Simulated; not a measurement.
# The substitutional impurity Br_C in SiC (F-43m) at charge −1

One charge state (−1) of a substitutional impurity in SiC (F-43m), run in a cell of 54 host atoms with 1 C taken out and 1 Br put in.

Method: plane-wave PAW DFT, r2SCAN; relaxation and single points of a defect supercell at fixed charge in a uniform background.

**1. The starting structure**

The cell holds 54 atoms: 27 Si, 26 C and 1 Br. Its edges and angles: a = 9.242 Å, b = 9.242 Å, c = 9.242 Å, α = 60.0°, β = 60.0°, γ = 60.0°. It derives from SiC (space group F-43m). Nearest the centre at fractional (0.417, 0.417, 0.417): Br28 at 0.00 Å, Si29 at 1.89 Å, Si33 at 1.89 Å, Si45 at 1.89 Å, Si27 at 1.89 Å, C46 at 3.08 Å, C34 at 3.08 Å, C16 at 3.08 Å. The cell carries charge −1.

Structure file:

```xyz
54
Lattice="0.0000 6.5349 6.5349 6.5349 0.0000 6.5349 6.5349 6.5349 0.0000" Properties=species:S:1:pos:R:3 pbc="T T T"
Si    0.0000    0.0000    0.0000
C     1.0891    1.0891    1.0891
Si    2.1783    2.1783    0.0000
C     3.2674    3.2674    1.0891
Si    4.3566    4.3566    0.0000
C     5.4457    5.4457    1.0891
Si    2.1783    0.0000    2.1783
C     3.2674    1.0891    3.2674
Si    4.3566    2.1783    2.1783
C     5.4457    3.2674    3.2674
Si    6.5349    4.3566    2.1783
C     7.6240    5.4457    3.2674
Si    4.3566    0.0000    4.3566
C     5.4457    1.0891    5.4457
Si    6.5349    2.1783    4.3566
C     7.6240    3.2674    5.4457
Si    8.7132    4.3566    4.3566
C     9.8023    5.4457    5.4457
Si    0.0000    2.1783    2.1783
C     1.0891    3.2674    3.2674
Si    2.1783    4.3566    2.1783
C     3.2674    5.4457    3.2674
Si    4.3566    6.5349    2.1783
C     5.4457    7.6240    3.2674
Si    2.1783    2.1783    4.3566
C     3.2674    3.2674    5.4457
Si    4.3566    4.3566    4.3566
Br    5.4457    5.4457    5.4457
Si    6.5349    6.5349    4.3566
C     7.6240    7.6240    5.4457
Si    4.3566    2.1783    6.5349
C     5.4457    3.2674    7.6240
Si    6.5349    4.3566    6.5349
C     7.6240    5.4457    7.6240
Si    8.7132    6.5349    6.5349
C     9.8023    7.6240    7.6240
Si    0.0000    4.3566    4.3566
C     1.0891    5.4457    5.4457
Si    2.1783    6.5349    4.3566
C     3.2674    7.6240    5.4457
Si    4.3566    8.7132    4.3566
C     5.4457    9.8023    5.4457
Si    2.1783    4.3566    6.5349
C     3.2674    5.4457    7.6240
Si    4.3566    6.5349    6.5349
C     5.4457    7.6240    7.6240
Si    6.5349    8.7132    6.5349
C     7.6240    9.8023    7.6240
Si    4.3566    4.3566    8.7132
C     5.4457    5.4457    9.8023
Si    6.5349    6.5349    8.7132
C     7.6240    7.6240    9.8023
Si    8.7132    8.7132    8.7132
C     9.8023    9.8023    9.8023
```

Screening for the image-charge correction: ε∞ = 7.06, ε0 = 10.43, computed on the host (DFPT, PBEsol, on the r2SCAN cell), and a cell off the functional's own equilibrium shifts the ionic part.

The cell's shortest repeat is 9.2 Å.

Spin is on, and the cell's moment is fixed at 2 μB.

**2. Relaxing the atoms, r2SCAN**

Random displacements of about 0.05 Å break the site symmetry at the start, so that the relaxation can reach a distorted minimum if there is one. Forces are taken on a 2×2×2 shifted mesh. The cell holds 1 electron more than the neutral one, with a uniform background that keeps it neutral on the whole. The moment is locked at 2 μB to get this spin state; other moments, where tried, are runs of their own.

Contents of qm1_M2.relax/input.yaml:

```yaml
crystal:
  lattice:
    - [0.0, 2.17829624, 2.17829624]
    - [2.17829624, 0.0, 2.17829624]
    - [2.17829624, 2.17829624, 0.0]
  atoms:
    - { symbol: Si, position: [0.0, 0.0, 0.0] }
    - { symbol: C, position: [0.25, 0.25, 0.25] }
  supercell: [3, 3, 3]
  defects: [{ substitution: { at: 27, symbol: Br } }]
total_charge: -1
basis:
  ecutwfc: 500
  xc_grid: 2
hamiltonian:
  xc: r2scan
  pseudopotentials: { kind: paw, paw: { folder: soft_1 } }
kpoints:
  mp_grid: { grid: [2, 2, 2], shift: [0.5, 0.5, 0.5] }
magnetization:
  spin_polarized: true
  initial_magnetization: 2
  spin_locking: { lock_magnetization: hard }
scf:
  occupations: { method: fixed }
  max_iter: 60
output:
  forces: true
  charged_corrections: { epsilon: 7.06, static_epsilon: 10.43 }
relax:
  f_tol: 0.02
  max_steps: 80
  random_displacement: { amplitude: 0.05, seed: 7296 }
checkpoint:
  write: "../qm1_M2.relax.run"
  compress: false
  write_wavefunctions: true
  write_every: 100000
```

Launch:

```console
> dft run input.yaml --threads 4 --pin off --max-ram 7536MiB --backend cpu --events-out ev --progress --plain --runs-dir out
```

Numbers of over 12 decimals in the logs are rounded to 6 here.

Output:

```text
[... repeated set-up lines and file paths are left out, and long positions are rounded to six places ...]
Warning: This run holds its total moment fixed (magnetization.spin_locking.lock_magnetization: hard) and mixes its density by anderson or broyden (scf.mixing.algorithm, typed or taken by auto). [...]
Engine: dft, x86_64-unknown-linux-gnu
Pseudopotentials: kind: paw
Pseudopotential: Si, paw, valence charge 4, recommended cutoff 500 eV (meta_gga), soft_1/Si.paw
Pseudopotential: C, paw, valence charge 4, recommended cutoff 500 eV (meta_gga), soft_1/C.paw
Pseudopotential: Br, paw, valence charge 7, recommended cutoff 500 eV (meta_gga), soft_1/Br.paw
Functional definition: r2SCAN
  parameter k0 = 0.174
  parameter k1 = 0.065
  parameter a1 = 4.9479
  exchange = r2scan_x(k0 = k0, k1 = k1, a1 = a1)
  correlation = r2scan_c
Crystal: 54 atoms, lattice volume = 558.142 Å³
Basis set: ecut = 500 eV, 14163 PW (Γ), exchange–correlation on 144×144×144 points (8 copies of the dense FFT grid, shifted against one another)
Bands: 165, of which v1, the nominal top of the filled ones, is band 110 counted from 1 (109 counted from 0)
Symmetry: 1 space group operations
k-points: 4 of 8 (time reversal used)
Non-local potential: Si, projectors of the file, l = 0: 2, l = 1: 2, l = 2: 1
Non-local potential: C, projectors of the file, l = 0: 2, l = 1: 2, l = 2: 1
Non-local potential: Br, projectors of the file, l = 0: 2, l = 1: 2, l = 2: 2
PAW form: soft (Blöchl's): semilocal exchange-correlation on the pseudo side does not see the compensation charge
PAW frozen core: Si, regenerated for the run's functional (the file was generated under x = pbe(κ = 0.804, μ = 0.219515), c = pbe(β = 0.066725))
PAW frozen core: C, regenerated for the run's functional (the file was generated under x = pbe(κ = 0.804, μ = 0.219515), c = pbe(β = 0.066725))
PAW frozen core: Br, regenerated for the run's functional (the file was generated under x = pbe(κ = 0.804, μ = 0.219515), c = pbe(β = 0.066725))
PAW one-centre angular grid: Si, 302 points (default); XC on 160 Gauss nodes
PAW one-centre angular grid: C, 302 points (default); XC on 219 of its mesh's 2255 points in the sphere
PAW one-centre angular grid: Br, 302 points (default); XC on 160 Gauss nodes
Initial density: superposition of atomic densities (chi_scale 0.1, normalization cell, long waves kept (reshape's long-wave potential 0.18 eV rms))
Starting moments: Σ|m| = 2 μB on 54 of 54 sites
Initial wavefunctions: pseudopotential atomic-orbital guess
Functional: x = r2scan, c = r2scan; τ floored in thin density (d = 2e-4 eV/Å³)
SCF iter   1: F=—  HF=-26617.297813 eV  |F-HF|=—  |Δ(HF+E_count)|=         —  Δρ=7.31e-2 (↑7.11e-2 ↓7.31e-2)  dr2=1.77e2  dr2_τ=3.75e0  dr2_m=1.26e-2  M=2.000 μB ∫|m|=2.000 μB  β_m=1.20  ethr=3.10e-3  ⟨swp⟩=5.0  Hψ=4606  notcnv=0  defer=406
preconditioner: auto → Resta (q_TF=auto, 2.336 Å⁻¹)  ε∞=3.8  [insulator: Δε(μ)=0.058 eV  Ē_g=13.825 eV  n_scr=112 (ndim 8)  ℏωp=23.3 eV  f_vac=0.000  ε∞_Penn≈3.8]
spin=Collinear: Resta preconditioning applied to the charge; magnetization (m = ρ↑ − ρ↓) channel mixes plain (no charge-response kernel on spin).
SCF iter   2: F=—  HF=-26584.039622 eV  |F-HF|=—  |Δ(HF+E_count)|=    3.33e1  Δρ=4.20e-2 (↑4.17e-2 ↓4.20e-2)  dr2=5.52e1  dr2_τ=2.01e-1  dr2_m=8.76e-3  M=2.000 μB ∫|m|=2.014 μB  β_m=1.20  ethr=3.10e-3  ⟨swp⟩=4.0  Hψ=2468  notcnv=0  defer=420  κ⁻¹=1.0e0(r=1)
SCF iter   3: F=—  HF=-26573.503651 eV  |F-HF|=—  |Δ(HF+E_count)|=    1.05e1  Δρ=1.63e-2 (↑1.63e-2 ↓1.59e-2)  dr2=4.57e0  dr2_τ=2.28e-2  dr2_m=8.90e-3  M=2.000 μB ∫|m|=2.045 μB  β_m=1.20  ethr=3.10e-3  ⟨swp⟩=5.4  Hψ=2536  notcnv=0  defer=416  κ⁻¹=4.9e-2(r=2)
SCF iter   4: F=—  HF=-26573.728666 eV  |F-HF|=—  |Δ(HF+E_count)|=   2.25e-1  Δρ=1.16e-2 (↑1.16e-2 ↓1.16e-2)  dr2=2.15e0  dr2_τ=8.96e-3  dr2_m=4.03e-4  M=2.000 μB ∫|m|=2.033 μB  β_m=1.20  ethr=2.08e-3  ⟨swp⟩=2.5  Hψ=1413  notcnv=0  defer=422  κ⁻¹=5.7e-3(r=3)
SCF iter   5: F=—  HF=-26574.031861 eV  |F-HF|=—  |Δ(HF+E_count)|=   3.03e-1  Δρ=3.18e-3 (↑3.18e-3 ↓2.98e-3)  dr2=3.19e-1  dr2_τ=1.61e-3  dr2_m=4.26e-3  M=2.000 μB ∫|m|=2.038 μB  β_m=1.20  ethr=9.79e-4  ⟨swp⟩=4.4  Hψ=1490  notcnv=0  defer=423  κ⁻¹=2.4e-4(r=4)
SCF iter   6: F=—  HF=-26574.036599 eV  |F-HF|=—  |Δ(HF+E_count)|=   4.74e-3  Δρ=2.31e-3 (↑2.31e-3 ↓2.30e-3)  dr2=7.51e-2  dr2_τ=5.85e-4  dr2_m=2.44e-4  M=2.000 μB ∫|m|=2.033 μB  β_m=1.20  ethr=1.45e-4  ⟨swp⟩=4.4  Hψ=2149  notcnv=0  defer=424  κ⁻¹=2.0e-4(r=5)
SCF iter   7: F=—  HF=-26574.044141 eV  |F-HF|=—  |Δ(HF+E_count)|=   7.54e-3  Δρ=5.21e-4 (↑4.94e-4 ↓5.21e-4)  dr2=3.28e-3  dr2_τ=3.81e-5  dr2_m=9.43e-5  M=2.000 μB ∫|m|=2.030 μB  β_m=1.20  ethr=3.41e-5  ⟨swp⟩=2.9  Hψ=1840  notcnv=0  defer=424  κ⁻¹=3.3e-5(r=6)
SCF iter   8: F=—  HF=-26574.045447 eV  |F-HF|=—  |Δ(HF+E_count)|=   1.31e-3  Δρ=3.40e-4 (↑3.40e-4 ↓3.31e-4)  dr2=1.71e-3  dr2_τ=1.05e-5  dr2_m=2.01e-5  M=2.000 μB ∫|m|=2.030 μB  β_m=1.20  ethr=1.49e-6  ⟨swp⟩=2.6  Hψ=2073  notcnv=0  defer=424  κ⁻¹=5.1e-6(r=7)
SCF iter   9: F=—  HF=-26574.045864 eV  |F-HF|=—  |Δ(HF+E_count)|=   4.18e-4  Δρ=1.49e-4 (↑1.36e-4 ↓1.49e-4)  dr2=2.95e-4  dr2_τ=2.52e-6  dr2_m=4.70e-6  M=2.000 μB ∫|m|=2.031 μB  β_m=1.20  ethr=7.78e-7  ⟨swp⟩=2.4  Hψ=1825  notcnv=0  defer=424  κ⁻¹=1.2e-6(r=8)
SCF iter  10: F=—  HF=-26574.046012 eV  |F-HF|=—  |Δ(HF+E_count)|=   1.48e-4  Δρ=4.15e-5 (↑3.82e-5 ↓4.15e-5)  dr2=2.35e-5  dr2_τ=2.30e-7  dr2_m=1.42e-6  M=2.000 μB ∫|m|=2.031 μB  β_m=1.20  ethr=1.34e-7  ⟨swp⟩=2.5  Hψ=1807  notcnv=0  defer=424  κ⁻¹=4.3e-7(r=8)
SCF iter  11: F=—  HF=-26574.046027 eV  |F-HF|=—  |Δ(HF+E_count)|=   1.46e-5  Δρ=1.94e-5 (↑1.94e-5 ↓1.90e-5)  dr2=7.77e-6  dr2_τ=3.73e-8  dr2_m=1.45e-7  M=2.000 μB ∫|m|=2.030 μB  β_m=1.20  ethr=4.55e-9  ⟨swp⟩=5.2  Hψ=4421  notcnv=0  κ⁻¹=1.6e-6(r=8)
SCF iter  12: F=—  HF=-26574.046027 eV  |F-HF|=—  |Δ(HF+E_count)|=   3.09e-7  Δρ=9.04e-6 (↑8.72e-6 ↓9.04e-6)  dr2=1.61e-6  dr2_τ=1.07e-8  dr2_m=2.84e-8  M=2.000 μB ∫|m|=2.030 μB  β_m=1.20  ethr=3.53e-9  ⟨swp⟩=4.6  Hψ=3907  notcnv=0  κ⁻¹=4.3e-7(r=8)
SCF iter  13: F=-26574.046027 eV  HF=-26574.046027 eV  |F-HF|=5.26e-8  |Δ(HF+E_count)|=   4.63e-8  Δρ=4.62e-6 (↑4.37e-6 ↓4.62e-6)  dr2=3.17e-7  dr2_τ=2.17e-9  dr2_m=7.05e-9  M=2.000 μB ∫|m|=2.030 μB  ethr=7.33e-10  ⟨swp⟩=4.0  Hψ=2987  notcnv=0
SCF 1 converged in 13 iterations: F = -26574.046027 eV  dr2 = 3.17e-7
  greatest PAW one-centre occupation: 0.952 electrons in one spin orbital (limit 2), on the Br atom at site 27 (counted from 0), in its partial waves of l = 0
[...]
relax step  16: F+E_penalty+E_count = -26587.39289431 eV  Δ(F+E_penalty+E_count) = -1.410e-2 eV  max|allowed force component| = 1.140e-1 eV/Å  Δτ_max = 0.0251 Å  (10 SCF iters, accepted)
relax step  17: F+E_penalty+E_count = -26587.39367089 eV  Δ(F+E_penalty+E_count) = -7.766e-4 eV  max|allowed force component| = 9.768e-2 eV/Å  Δτ_max = 0.0286 Å  (7 SCF iters, dr2 threshold 5.72e-6 eV, accepted)
relax step  18: F+E_penalty+E_count = -26587.39575102 eV  Δ(F+E_penalty+E_count) = -2.080e-3 eV  max|allowed force component| = 1.314e-2 eV/Å  Δτ_max = 0.0133 Å  (6 SCF iters, dr2 threshold 4.20e-6 eV, accepted)
iter 1 solved again at ethr=1.28e-10 eV; its pass at ethr=3.10e-3 eV (dr2=2.83e-7 eV) is discarded
SCF iter   1: F=—  HF=-26587.395751 eV  |F-HF|=—  |Δ(HF+E_count)|=         —  Δρ=3.86e-6 (↑3.85e-6 ↓3.86e-6)  dr2=2.82e-7  dr2_τ=1.40e-9  dr2_m=9.14e-9  M=2.000 μB ∫|m|=2.154 μB  β_m=1.20  ethr=1.28e-10  ⟨swp⟩=1.0  Hψ=3104  notcnv=0  defer=422
SCF iter   2: F=—  HF=-26587.395751 eV  |F-HF|=—  |Δ(HF+E_count)|=   7.57e-8  Δρ=2.74e-6 (↑2.74e-6 ↓2.74e-6)  dr2=1.54e-7  dr2_τ=5.97e-10  dr2_m=1.09e-9  M=2.000 μB ∫|m|=2.154 μB  β_m=1.20  ethr=1.28e-10  ⟨swp⟩=2.0  Hψ=1603  notcnv=0  defer=422  κ⁻¹=1.0e0(r=1)
SCF iter   3: F=—  HF=-26587.395751 eV  |F-HF|=—  |Δ(HF+E_count)|=   4.94e-8  Δρ=1.05e-6 (↑9.77e-7 ↓1.05e-6)  dr2=2.12e-8  dr2_τ=1.32e-10  dr2_m=7.27e-10  M=2.000 μB ∫|m|=2.154 μB  β_m=1.20  ethr=4.55e-11  ⟨swp⟩=5.0  Hψ=3787  notcnv=0  κ⁻¹=4.2e-2(r=2)
SCF iter   4: F=-26587.395751 eV  HF=-26587.395751 eV  |F-HF|=1.71e-9  |Δ(HF+E_count)|=   1.18e-8  Δρ=5.24e-7 (↑4.60e-7 ↓5.24e-7)  dr2=5.73e-9  dr2_τ=2.45e-11  dr2_m=1.81e-10  M=2.000 μB ∫|m|=2.154 μB  ethr=9.64e-12  ⟨swp⟩=3.1  Hψ=2846  notcnv=0
SCF 19 converged in 4 iterations: F = -26587.395751 eV  dr2 = 5.73e-9
relax step  19: F+E_penalty+E_count = -26587.39575110 eV  Δ(F+E_penalty+E_count) = -8.589e-8 eV  max|allowed force component| = 1.314e-2 eV/Å  Δτ_max = 0.0000 Å  (4 SCF iters, accepted)
NSCF: frozen V_eff on 4 k-points
the band table was solved once a step of the walk had ended and its energy, with any forces and stress, was formed, with the checks that follow a solve (7786 applications of the Hamiltonian). They found nothing against the state; [...]
iter 1 solved again at ethr=2.59e-12 eV; its pass at ethr=3.10e-3 eV (dr2=5.71e-9 eV) is discarded
SCF iter   1: F=—  HF=-26587.395751 eV  |F-HF|=—  |Δ(HF+E_count)|=         —  Δρ=5.25e-7 (↑4.60e-7 ↓5.25e-7)  dr2=5.71e-9  dr2_τ=2.46e-11  dr2_m=1.82e-10  M=2.000 μB ∫|m|=2.154 μB  β_m=1.20  ethr=2.59e-12  ⟨swp⟩=2.1  Hψ=4551  notcnv=0
SCF iter   2: F=-26587.395751 eV  HF=-26587.395751 eV  |F-HF|=1.14e-9  |Δ(HF+E_count)|=   1.71e-9  Δρ=3.70e-7 (↑3.38e-7 ↓3.70e-7)  dr2=3.23e-9  dr2_τ=1.03e-11  dr2_m=1.99e-11  M=2.000 μB ∫|m|=2.154 μB  ethr=2.59e-12  ⟨swp⟩=3.0  Hψ=2248  notcnv=0
SCF 20 converged in 2 iterations: F = -26587.395751 eV  dr2 = 3.23e-9
NSCF: frozen V_eff on 4 k-points
the band table was solved once a step of the walk had ended and its energy, with any forces and stress, was formed, with the checks that follow a solve (4930 applications of the Hamiltonian). They found nothing against the state; [...]
SCF converged after 2 iterations
Stability not checked: this state was not tested for a lower state beside it, because the mixer in use, unlike msr1, does not test its closes by its own steps (another_mixer; see scf.mixing.algorithm and scf.lower_state_search)
Magnetization: 2.0000 μB (111.0000 up, 109.0000 down)
Absolute magnetization: 2.1570 μB (∫|ρ↑−ρ↓|, with the PAW one-centre terms)
Spin contamination: 0.0619 ħ² per cell (⟨S²⟩ above its minimum at these occupations)
Per-site moments (μB) at R_I (Å): [(0.00257179, 0.768445), (0.017283, 0.768445), (0.00964385, 0.772293), [... 51 left out ...]
Free energy (F): -26587.395751 eV
Harris-Foulkes:  -26587.395751 eV  (|F-HF|=1.14e-9)
Internal energy: -26587.395751 eV  (E = F + TS)
E sigma→0 (E₀):  -26587.395751 eV
Fermi energy:    12.093322 (↑ 12.106424, ↓ 11.696560) eV
--- Per-component energies (eV) ---
  E_band       = 746.382014
  E_kinetic    = 3706.939632
  E_local      = -2556.421544  (includes V_loc(G=0)·N_el)
  E_nonlocal   = 1225.164353
  E_hartree    = 869.510953
  E_xc         = -2897.787119
  E_vxc        = -3268.228987  (∫ρ·V_xc dr)
  E_paw        = -18975.341172  (= ΣΔE_a)
  E_vpaw       = -252.495261  (= ΣTr[D̂ρ^β])
  E_aug_tail   = 0.000387  (compensation charges beyond the density's cutoff)
  E_vtau       = 152.401433  (kinetic-family band-sum trace: ∫τ·v_τ [+ j·A + Jᵃ·Aᵃ] dr)
  E_ewald      = -7956.595232
  E_core_change = -2.866008  (= ΣΔE_core)
  E_smearing   = -0.000000  (= −TS)
  E_closure    = 0.000000  (closes the sum)
  E_deformation_potential = -18.354498  (in the stress; not in F)
  Σ components = -26587.395751   (vs F -26587.395751, Δ=0.00e0)
--- Forces (eV/Å), atoms counted from 1 ---
  atom   1  Si    -0.00136676    -0.00377809    -0.00523845
  atom   2  C      0.00050416    -0.00245564     0.00072790
  [... 9 atoms left out ...]
  atom  12  C     -0.00271385     0.00299635     0.00243701
  [... 3 atoms left out ...]
  atom  16  C     -0.00274098     0.00222520    -0.00375969
  [... 10 atoms left out ...]
  atom  27  Si    -0.00240293    -0.00365182    -0.00611493
  atom  28  Br     0.00460306    -0.00312401    -0.01311114
  atom  29  Si    -0.00058276    -0.00093996    -0.00211007
  atom  30  C      0.00275108     0.00047484    -0.00371352
  [... 2 atoms left out ...]
  atom  33  Si     0.00661999    -0.00604844     0.00277300
  atom  34  C      0.00079364     0.00240663    -0.00161286
  [... 10 atoms left out ...]
  atom  45  Si    -0.00734515     0.00335763    -0.00269542
  atom  46  C     -0.00724622     0.00494670     0.00597140
  [... 8 atoms left out ...]
  max |Σ_I F_I| component: 1.84e-3 eV/Å
--- Charged-cell corrections in eV (Makov–Payne, q = -1.000 e, ε = 10.430) ---
  F (periodic)     = -26587.395751  (uncorrected; the corrections below are reported, never added to it)
  E_corr1          = +0.242156  (monopole, q²α_M/2εL)
  F Makov-Payne    = -26587.153595  (F + E_corr1; no measured alignment; for a localised charge, not one spread in a band: unchecked)
  no potential alignment in this run, which stands beside a crystal: run the host's input off dft write-host-input, and read the two finished runs by dft place-levels (neither reads a slab, a wire or a sheet, whose cell leaves a vacuum)
--- Band table (eV; the first three rows and the last of 8) ---
  k-point 0 ↑: bands = ["-8.4101", "-6.4210", "-5.4691", "-4.9210", [... 157 left out ...] "18.5347", "18.5473", "18.5616", "18.6283"]
  k-point 1 ↑: bands = ["-8.3985", "-6.1812", "-5.7852", "-5.4000", [... 157 left out ...] "18.3002", "18.3742", "18.4438", "18.4780"]
  [... further k-points left out ...]
--- Relaxed structure (19 steps of the walk, 18 accepted, 0 SCFs on fresh bases) ---
  F+E_penalty+E_count = -26587.39575110 eV   max|allowed force component| = 1.314e-2 eV/Å
  atoms:
    - { symbol: Si, position: [0.000663, -0.000650, -0.000417] }
    - { symbol: C, position: [0.081163, 0.082517, 0.082785] }
    [... 9 atoms left out ...]
    - { symbol: C, position: [0.077556, 0.419208, 0.750244] }
    [... 3 atoms left out ...]
    - { symbol: C, position: [0.077590, 0.750047, 0.419406] }
    [... 10 atoms left out ...]
    - { symbol: Si, position: [0.309323, 0.306464, 0.306664] }
    - { symbol: Br, position: [0.411069, 0.418232, 0.418377] }
    - { symbol: Si, position: [0.309260, 0.306740, 0.743571] }
    - { symbol: C, position: [0.420532, 0.418721, 0.751038] }
    [... 2 atoms left out ...]
    - { symbol: Si, position: [0.309337, 0.743185, 0.306996] }
    - { symbol: C, position: [0.420511, 0.750856, 0.418922] }
    [... 10 atoms left out ...]
    - { symbol: Si, position: [0.714196, 0.317197, 0.317349] }
    - { symbol: C, position: [0.753721, 0.416356, 0.416583] }
    [... 8 atoms left out ...]
```

Wall time 9.8 min (4 threads of Intel Xeon Platinum 8375C at 2.90GHz (Ice Lake), shared host); peak memory 3.4 GiB.

The steps of the relaxation:

```
step  energy less that of the first step (eV)  largest force component (eV/Å)
   1                                   0.0000                          9.9750
   2                                  -8.1832                          4.3056
   3                                 -12.2100                          1.8061
   4                                 -13.2532                          0.3408
   5                                 -13.2842                          0.0989
   6                                 -13.2899                          0.0353
   7                                 -13.2903                          0.0266
   8                                 -13.2906                          0.0054
   9                                 -13.2906                          0.0056
  10                                 -13.2907                          0.0089
  11                                 -13.2908                          0.0159
  12                                 -13.2913                          0.0291
  13                                 -13.2949                          0.0981
  14                                 -13.3328                          0.1717
  15                                 -13.3171                          0.4156
  16                                 -13.3469                          0.1140
  17                                 -13.3476                          0.0977
  18                                 -13.3497                          0.0131
  19                                 -13.3497                          0.0131
```

Relaxation step 15 was tried and not accepted.

The atoms that moved most (Å, from the sites as typed, ahead of the random displacement, the mean shift of all atoms taken out):

```
atom      dx      dy      dz  length
Si27  -0.346  -0.333  -0.333   0.584
Si29   0.333   0.343  -0.332   0.582
Si33   0.332  -0.331   0.343   0.581
Si45  -0.206   0.204   0.205   0.355
 C30   0.024   0.030   0.038   0.054
 C34   0.024   0.038   0.030   0.054
 C26  -0.031  -0.024   0.037   0.054
 C22  -0.030   0.037  -0.023   0.054
```

The largest force component ends at 0.0131 eV/Å, within the tolerance of 0.02 eV/Å. The energy fell by 13.35 eV, counted from the randomly displaced start.

Neighbours of Br28 at the end:

```
atom  distance (Å)
Si45         2.287
Si33         2.453
Si29         2.454
Si27         2.455
 C16         3.074
 C12         3.075
 C10         3.075
 C32         3.117
 C24         3.118
 C26         3.118
 C22         3.119
 C34         3.121
 C30         3.121
 C44         3.149
 C40         3.149
 C46         3.150
```

(Part 1 of 2 ends here.)

[Logs are printed without paths, hosts, clocks, repeated set-up lines and the standing remarks that a program may print on its own settings, such as how far it seeks lower states.]

[Hosts, paths, dates, database ids (printed as entryN), source tags and the programs' standing remarks are cut or masked in the printed files.]

[A defect's name tells the site on which it was built; relaxed atoms can leave that site.]

[For some hosts the program warned that the k-mesh of the response run may be too coarse for force constants and the static dielectric constant; such warnings are not shown here.]
